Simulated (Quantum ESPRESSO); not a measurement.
# SmIn3: which magnetic order is lowest

Aim: find out which collinear order of SmIn3 costs least.

Method: PBE with U = 3.6 eV on Sm f (atomic projectors); plane waves with SSSP 1.3 efficiency PBE potentials, no spin-orbit coupling, in Quantum ESPRESSO 7.5.

### 1. The structure

The structure is cubic, space group Pm-3m (No. 221). The conventional cell has a = 4.620 Å, b = 4.620 Å, c = 4.620 Å, α = 90.00°, β = 90.00°, γ = 90.00°. Sm has 12 In at 3.27 Å nearest. In has 4 Sm at 3.27 Å and 8 In at 3.27 Å nearest. Farther neighbours are not listed.

The cell comes from the Crystallography Open Database.

### 2. Start 1: ferro +

The signs are those of the starting moments on the seeded atoms, the atoms that are given a moment.

The input, pw.in:

```
&CONTROL
  calculation = 'scf'
  prefix = 'pwscf'
  outdir = './tmp'
  pseudo_dir = './pseudo'
  disk_io = 'nowf'
  tprnfor = .true.
  tstress = .true.
/
&SYSTEM
  ibrav = 0
  nat = 4
  ntyp = 2
  ecutwfc = 50
  ecutrho = 400
  nbnd = 39
  occupations = 'smearing'
  smearing = 'fd'
  degauss = 0.00367493
  nspin = 2
  starting_magnetization(1) = 0.3125
  starting_magnetization(2) = 0
/
&ELECTRONS
  conv_thr = 8d-09
  electron_maxstep = 150
  mixing_beta = 0.3
/
ATOMIC_SPECIES
Sm    150.3600 Sm.paw.z_16.atompaw.wentzcovitch.v1.2.upf
In    114.8180 In.pbe-dn-rrkjus_psl.0.2.2.UPF
CELL_PARAMETERS bohr
   8.7305346958    0.0000000000    0.0000000000
   0.0000000000    8.7305346958    0.0000000000
   0.0000000000    0.0000000000    8.7305346958
ATOMIC_POSITIONS crystal
Sm      0.0000000000    0.0000000000    0.0000000000
In      0.0000000000    0.5000000000    0.5000000000
In      0.5000000000    0.0000000000    0.5000000000
In      0.5000000000    0.5000000000    0.0000000000
K_POINTS automatic
6 6 6 0 0 0
HUBBARD {atomic}
U Sm-4f 3.6000
```

Command:

```console
$ OMP_NUM_THREADS=1 mpirun -n 4 pw.x -nk 4 -in pw.in > pw.out
```

What it wrote:

```text
Program PWSCF v.7.5 starts

     file Sm.paw.z_16.atompaw.wentzcovitch.v1.2.upf: wavefunction(s)  6S 0P 5D 0D 4F 0F renormalized
     file In.pbe-dn-rrkjus_psl.0.2.2.UPF: wavefunction(s)  5S renormalized
     Message from routine setup:
     using ibrav=0 with symmetry is DISCOURAGED, use correct ibrav instead

     K-points division:     npool     =       4
     Subspace diagonalization in iterative solution of the eigenvalue problem:

     G-vector sticks info
     --------------------
     sticks:   dense  smooth     PW     G-vecs:    dense   smooth      PW
     Sum        2425    1209    357                89775    31799    5137

     Using Slab Decomposition

     bravais-lattice index     =            0
     lattice parameter (alat)  =       8.7305  a.u.
     unit-cell volume          =     665.4609 (a.u.)^3
     number of atoms/cell      =            4
     number of atomic types    =            2
     number of electrons       =        55.00
     number of Kohn-Sham states=           39
     kinetic-energy cutoff     =      50.0000  Ry
     charge density cutoff     =     400.0000  Ry
     scf convergence threshold =      8.0E-09
     mixing beta               =       0.3000
     number of iterations used =            8  plain     mixing
     Exchange-correlation= PBE
                           (   1   4   3   4   0   0   0)
     Hubbard projectors: atomic
     Hubbard parameters of DFT+U (Dudarev formulation) in eV:
     U(Sm-4f) =  3.6000

     Internal variables: lda_plus_u =T, lda_plus_u_kind = 0

     Internal variables: orbital_resolved =F, hub_pot_fix =F, apply_U = F

     celldm(1)=   8.730535  celldm(2)=   0.000000  celldm(3)=   0.000000
     celldm(4)=   0.000000  celldm(5)=   0.000000  celldm(6)=   0.000000

     crystal axes: (cart. coord. in units of alat)
               a(1) = (   1.000000   0.000000   0.000000 )
               a(2) = (   0.000000   1.000000   0.000000 )
               a(3) = (   0.000000   0.000000   1.000000 )

     reciprocal axes: (cart. coord. in units 2 pi/alat)
               b(1) = (  1.000000  0.000000  0.000000 )
               b(2) = (  0.000000  1.000000  0.000000 )
               b(3) = (  0.000000  0.000000  1.000000 )

     PseudoPot. # 1 for Sm read from file:
     Sm.paw.z_16.atompaw.wentzcovitch.v1.2.upf
     Pseudo is Projector augmented-wave + core cor, Zval = 16.0
     Generated using ATOMPAW code
     Shape of augmentation charge: BESSEL
     Using radial grid of 1107 points,  8 beta functions with:
                l(1) =   0
                l(2) =   0
                l(3) =   1
                l(4) =   1
                l(5) =   2
                l(6) =   2
                l(7) =   3
                l(8) =   3
     Q(r) pseudized with 0 coefficients

     PseudoPot. # 2 for In read from file:
     In.pbe-dn-rrkjus_psl.0.2.2.UPF
     Pseudo is Ultrasoft + core correction, Zval = 13.0
     Generated using "atomic" code by A. Dal Corso  v.5.0.99 svn rev. 10869
     Using radial grid of 1241 points,  6 beta functions with:
                l(1) =   0
                l(2) =   0
                l(3) =   1
                l(4) =   1
                l(5) =   2
                l(6) =   2
     Q(r) pseudized with 0 coefficients

     atomic species   valence    mass     pseudopotential
     Sm               16.00   150.36000     Sm( 1.00)
     In               13.00   114.81800     In( 1.00)

     Starting magnetic structure
     atomic species   magnetization
     Sm              0.312
     In              0.000

     48 Sym. Ops., with inversion, found

   Cartesian axes

     site n.     atom                  positions (alat units)
         1        Sm     tau(   1) = (   0.0000000   0.0000000   0.0000000  )
         2        In     tau(   2) = (   0.0000000   0.5000000   0.5000000  )
         3        In     tau(   3) = (   0.5000000   0.0000000   0.5000000  )
         4        In     tau(   4) = (   0.5000000   0.5000000   0.0000000  )

     number of k points=    20  Fermi-Dirac smearing, width (Ry)=  0.0037
                       cart. coord. in units 2pi/alat
        k(    1) = (   0.0000000   0.0000000   0.0000000), wk =   0.0046296
        k(    2) = (   0.0000000   0.0000000   0.1666667), wk =   0.0277778
        k(    3) = (   0.0000000   0.0000000   0.3333333), wk =   0.0277778
        k(    4) = (   0.0000000   0.0000000  -0.5000000), wk =   0.0138889
        k(    5) = (   0.0000000   0.1666667   0.1666667), wk =   0.0555556
        [... 15 further k-points ...]

     Dense  grid:    89775 G-vectors     FFT dimensions: (  60,  60,  60)

     Smooth grid:    31799 G-vectors     FFT dimensions: (  40,  40,  40)

     Generating pointlists ...
     new r_m :   0.2917 (alat units)  2.5465 (a.u.) for type    1
     new r_m :   0.2917 (alat units)  2.5465 (a.u.) for type    2

     Initial potential from superposition of free atoms

     starting charge      54.9832, renormalised to      55.0000

     STARTING HUBBARD OCCUPATIONS:

     =================== HUBBARD OCCUPATIONS ===================
     ------------------------ ATOM    1 ------------------------
     Tr[ns(  1)] (up, down, total) =   5.00000  0.00000  5.00000
     Atomic magnetic moment for atom   1 =   5.00000
     [... lines left out ...]
     Number of occupied Hubbard levels =    5.0000

     Atomic wfc used for Hubbard projectors are NOT orthogonalized

     Starting wfcs are   59 randomized atomic wfcs
     Checking if some PAW data can be deallocated...

     Self-consistent Calculation

     iteration #  1     ecut=    50.00 Ry     beta= 0.30
     Davidson diagonalization with overlap
     ethr =  1.00E-02,  avg # of iterations =  2.6

     =================== HUBBARD OCCUPATIONS ===================
     ------------------------ ATOM    1 ------------------------
     Tr[ns(  1)] (up, down, total) =   6.99117  0.03393  7.02509
     Atomic magnetic moment for atom   1 =   6.95724
     [... lines left out ...]
     Number of occupied Hubbard levels =    7.0251

     total energy              =   -1037.88070816 Ry
     estimated scf accuracy    <       2.61136914 Ry

     total magnetization       =     7.84 Bohr mag/cell
     absolute magnetization    =     7.86 Bohr mag/cell

     iteration #  2     ecut=    50.00 Ry     beta= 0.30
     Davidson diagonalization with overlap
     ethr =  4.75E-03,  avg # of iterations =  5.6

     total energy              =   -1036.96063172 Ry
     estimated scf accuracy    <      21.30358401 Ry

     total magnetization       =     0.56 Bohr mag/cell
     absolute magnetization    =     0.71 Bohr mag/cell

     iteration #  3     ecut=    50.00 Ry     beta= 0.30
     Davidson diagonalization with overlap
     ethr =  4.75E-03,  avg # of iterations =  3.4

     total energy              =   -1038.60351334 Ry
     estimated scf accuracy    <       1.30679036 Ry

     total magnetization       =     7.59 Bohr mag/cell
     absolute magnetization    =     7.61 Bohr mag/cell

     [... further iterations left out ...]

     iteration # 20     ecut=    50.00 Ry     beta= 0.30
     Davidson diagonalization with overlap
     ethr =  1.42E-08,  avg # of iterations =  4.5

     total energy              =   -1038.81538082 Ry
     estimated scf accuracy    <       0.00000565 Ry

     total magnetization       =     6.09 Bohr mag/cell
     absolute magnetization    =     6.19 Bohr mag/cell

     iteration # 21     ecut=    50.00 Ry     beta= 0.30
     Davidson diagonalization with overlap
     ethr =  1.03E-08,  avg # of iterations =  1.3

     total energy              =   -1038.81538180 Ry
     estimated scf accuracy    <       0.00000068 Ry

     total magnetization       =     6.09 Bohr mag/cell
     absolute magnetization    =     6.18 Bohr mag/cell

     iteration # 22     ecut=    50.00 Ry     beta= 0.30
     Davidson diagonalization with overlap
     ethr =  1.23E-09,  avg # of iterations =  4.8

     total energy              =   -1038.81538191 Ry
     estimated scf accuracy    <       0.00000008 Ry

     total magnetization       =     6.09 Bohr mag/cell
     absolute magnetization    =     6.18 Bohr mag/cell

     iteration # 23     ecut=    50.00 Ry     beta= 0.30
     Davidson diagonalization with overlap
     ethr =  1.45E-10,  avg # of iterations =  5.3

     Magnetic moment per site  (integrated on atomic sphere of radius R)
     atom   1 (R=0.292)  charge= 14.2082  magn=  5.7703
     atom   2 (R=0.292)  charge= 11.8420  magn=  0.0243
     atom   3 (R=0.292)  charge= 11.8420  magn=  0.0243
     atom   4 (R=0.292)  charge= 11.8420  magn=  0.0243

     End of self-consistent calculation

     =================== HUBBARD OCCUPATIONS ===================
     ------------------------ ATOM    1 ------------------------
     Tr[ns(  1)] (up, down, total) =   5.80726  0.01459  5.82184
     Atomic magnetic moment for atom   1 =   5.79267
     [... lines left out ...]
     Number of occupied Hubbard levels =    5.8218

     [... lines left out ...]
     the Fermi energy is    12.0044 ev

!    total energy              =   -1038.81538197 Ry
     estimated scf accuracy    <          4.8E-09 Ry
     smearing contrib. (-TS)   =      -0.00657099 Ry
     internal energy E=F+TS    =   -1038.80881098 Ry

     The total energy is F=E-TS. E is the sum of the following terms:
     one-electron contribution =    -163.92192073 Ry
     hartree contribution      =     134.76490797 Ry
     xc contribution           =    -162.05039015 Ry
     ewald contribution        =    -398.88985068 Ry
     Hubbard energy            =       0.13280680 Ry
     one-center paw contrib.   =    -448.84436418 Ry

     total magnetization       =     6.09 Bohr mag/cell
     absolute magnetization    =     6.18 Bohr mag/cell

     convergence has been achieved in  23 iterations

     Forces acting on atoms (cartesian axes, Ry/au):

     atom    1 type  1   force =     0.00000000    0.00000000    0.00000000
     atom    2 type  2   force =     0.00000000    0.00000000    0.00000000
     atom    3 type  2   force =     0.00000000    0.00000000    0.00000000
     atom    4 type  2   force =     0.00000000    0.00000000    0.00000000

     Total force =     0.000000     Total SCF correction =     0.000000

     Computing stress (Cartesian axis) and pressure

          total   stress  (Ry/bohr**3)                   (kbar)     P=       43.65
   0.00029670   0.00000000   0.00000000           43.65        0.00        0.00
   0.00000000   0.00029670   0.00000000            0.00       43.65        0.00
   0.00000000   0.00000000   0.00029670            0.00        0.00       43.65

=------------------------------------------------------------------------------=
   JOB DONE.
=------------------------------------------------------------------------------=
```

The job ended after 92 s (4 MPI ranks of Arm Neoverse V2, shared host; peak memory 1.3 GiB; 6.1 min of CPU time).

Spin moment in the atom's sphere by atom:

| atom | spin moment in the atom's sphere (μB) |
| --- | --- |
| Sm1 | 5.77 |
| In2 | 0.02 |
| In3 | 0.02 |
| In4 | 0.02 |

Numbers from this step:

```yaml
smearing_term_ts: 0.08940 eV
pressure: 4.365 GPa
magnetization: 6.088 μB
absolute_magnetization: 6.181 μB
final_state: ferromagnetic
```

### 3. Run 2 (antiferro q=(0,0,1/2) +−)

This order needs a doubled cell of 8 atoms. The wavevector q is in fractions of the reciprocal vectors of the crystal's primitive cell, as the cells of these inputs are built from it; moments change sign between cells as cos(2π q·R).

The input, pw.in:

```
&CONTROL
  calculation = 'scf'
  prefix = 'pwscf'
  outdir = './tmp'
  pseudo_dir = './pseudo'
  disk_io = 'nowf'
  tprnfor = .true.
  tstress = .true.
/
&SYSTEM
  ibrav = 0
  nat = 8
  ntyp = 3
  ecutwfc = 50
  ecutrho = 400
  nbnd = 69
  occupations = 'smearing'
  smearing = 'fd'
  degauss = 0.00367493
  nspin = 2
  starting_magnetization(1) = 0.3125
  starting_magnetization(2) = -0.3125
  starting_magnetization(3) = 0
/
&ELECTRONS
  conv_thr = 1.6d-08
  electron_maxstep = 150
  mixing_beta = 0.3
/
ATOMIC_SPECIES
Sm1   150.3600 Sm.paw.z_16.atompaw.wentzcovitch.v1.2.upf
Sm2   150.3600 Sm.paw.z_16.atompaw.wentzcovitch.v1.2.upf
In    114.8180 In.pbe-dn-rrkjus_psl.0.2.2.UPF
CELL_PARAMETERS bohr
   8.7305346958    0.0000000000    0.0000000000
   0.0000000000    8.7305346958    0.0000000000
   0.0000000000    0.0000000000   17.4610693915
ATOMIC_POSITIONS crystal
Sm1     0.0000000000    0.0000000000    0.0000000000
Sm2     0.0000000000    0.0000000000    0.5000000000
In      0.0000000000    0.5000000000    0.2500000000
In      0.0000000000    0.5000000000    0.7500000000
In      0.5000000000    0.0000000000    0.2500000000
In      0.5000000000    0.0000000000    0.7500000000
In      0.5000000000    0.5000000000    0.0000000000
In      0.5000000000    0.5000000000    0.5000000000
K_POINTS automatic
6 6 3 0 0 0
HUBBARD {atomic}
U Sm1-4f 3.6000
U Sm2-4f 3.6000
```

What it wrote:

```text
     [... lines left out ...]
Program PWSCF v.7.5 starts
     [... lines left out ...]
     number of atoms/cell      =            8
     [... lines left out ...]
     number of electrons       =       110.00
     number of Kohn-Sham states=           69
     kinetic-energy cutoff     =      50.0000  Ry
     charge density cutoff     =     400.0000  Ry
     scf convergence threshold =      1.6E-08
     [... lines left out ...]
     16 Sym. Ops., with inversion, found
     [... lines left out ...]
     number of k points=    20  Fermi-Dirac smearing, width (Ry)=  0.0037
     [... lines left out ...]
     iteration #113     ecut=    50.00 Ry     beta= 0.30
     [... lines left out ...]
[key lines of the parts left out:]
total energy              =   -2077.63031019 Ry
total magnetization       =    -0.00 Bohr mag/cell
```

Wall time 23 min (4 MPI ranks); peak memory 2.7 GiB.

Residual by cycle:

cycle, log10 residual and a bar from the least value:
```
        1        1.8 ##############################
       11        0.1 ####################
       21       -0.6 ################
       31       -1.8 #########
       41       -0.7 ################
       51       -1.4 ############
       62       -3.5 
       72       -3.1 ##
       82       -3.0 ##
       92       -2.5 ######
      102       -2.5 #####
      112       -3.0 ###
```

The run was cut off at its time limit.

After 112 cycles the residual stands at 0.0010.

### 4. Start 3: antiferro q=(0,1/2,1/2) +−

The cell is doubled to 8 atoms to hold this order.

The input, pw.in:

```
&CONTROL
  calculation = 'scf'
  prefix = 'pwscf'
  outdir = './tmp'
  pseudo_dir = './pseudo'
  disk_io = 'nowf'
  tprnfor = .true.
  tstress = .true.
/
&SYSTEM
  ibrav = 0
  nat = 8
  ntyp = 3
  ecutwfc = 50
  ecutrho = 400
  nbnd = 69
  occupations = 'smearing'
  smearing = 'fd'
  degauss = 0.00367493
  nspin = 2
  starting_magnetization(1) = 0.3125
  starting_magnetization(2) = -0.3125
  starting_magnetization(3) = 0
/
&ELECTRONS
  conv_thr = 1.6d-08
  electron_maxstep = 150
  mixing_beta = 0.3
/
ATOMIC_SPECIES
Sm1   150.3600 Sm.paw.z_16.atompaw.wentzcovitch.v1.2.upf
Sm2   150.3600 Sm.paw.z_16.atompaw.wentzcovitch.v1.2.upf
In    114.8180 In.pbe-dn-rrkjus_psl.0.2.2.UPF
CELL_PARAMETERS bohr
   8.7305346958    0.0000000000    0.0000000000
   0.0000000000   17.4610693915    0.0000000000
   0.0000000000    8.7305346958    8.7305346958
ATOMIC_POSITIONS crystal
Sm1     0.0000000000    0.0000000000    0.0000000000
Sm2     0.0000000000    0.5000000000    0.0000000000
In      0.0000000000    0.0000000000    0.5000000000
In      0.0000000000    0.5000000000    0.5000000000
In      0.5000000000    0.7500000000    0.5000000000
In      0.5000000000    0.2500000000    0.5000000000
In      0.5000000000    0.2500000000    0.0000000000
In      0.5000000000    0.7500000000    0.0000000000
K_POINTS automatic
6 3 6 0 0 0
HUBBARD {atomic}
U Sm1-4f 3.6000
U Sm2-4f 3.6000
```

What it wrote:

```text
     [... lines left out ...]
Program PWSCF v.7.5 starts
     [... lines left out ...]
     number of atoms/cell      =            8
     [... lines left out ...]
     number of electrons       =       110.00
     number of Kohn-Sham states=           69
     kinetic-energy cutoff     =      50.0000  Ry
     charge density cutoff     =     400.0000  Ry
     scf convergence threshold =      1.6E-08
     [... lines left out ...]
     16 Sym. Ops., with inversion, found
     [... lines left out ...]
     number of k points=    24  Fermi-Dirac smearing, width (Ry)=  0.0037
     [... lines left out ...]
     iteration # 74     ecut=    50.00 Ry     beta= 0.30
     [... lines left out ...]
[key lines of the parts left out:]
total energy              =   -2077.63317717 Ry
total magnetization       =    -0.03 Bohr mag/cell
```

It took 20 min on 4 MPI ranks; peak memory 2.8 GiB.

Residual by cycle:

cycle, log10 residual and a bar from the least value:
```
        1        1.8 ##############################
        8       -0.2 ###############
       14       -0.6 ############
       21       -1.5 ######
       27       -1.5 ######
       34       -1.1 #########
       40       -1.0 ##########
       47       -1.3 #######
       53       -1.9 ###
       60       -1.6 #####
       66       -1.8 ###
       73       -2.3
```

The run was cut off at its time limit.

After 73 cycles the residual stands at 0.0049.

(Part 1 of 2 ends here.)

[Logs and program files are shortened in this print: banners, set-up blocks, solver, clock and traceback lines can be left out without a mark of their own.]

[Logs are printed without paths, hosts, clocks, repeated set-up lines and the standing remarks that a program may print on its own settings, such as how far it seeks lower states.]

[Hosts, paths, dates, database ids (printed as entryN), source tags and the programs' standing remarks are cut or masked in the printed files.]

[Where a cell is said to come from a database of computed structures, the database is the Materials Project.]
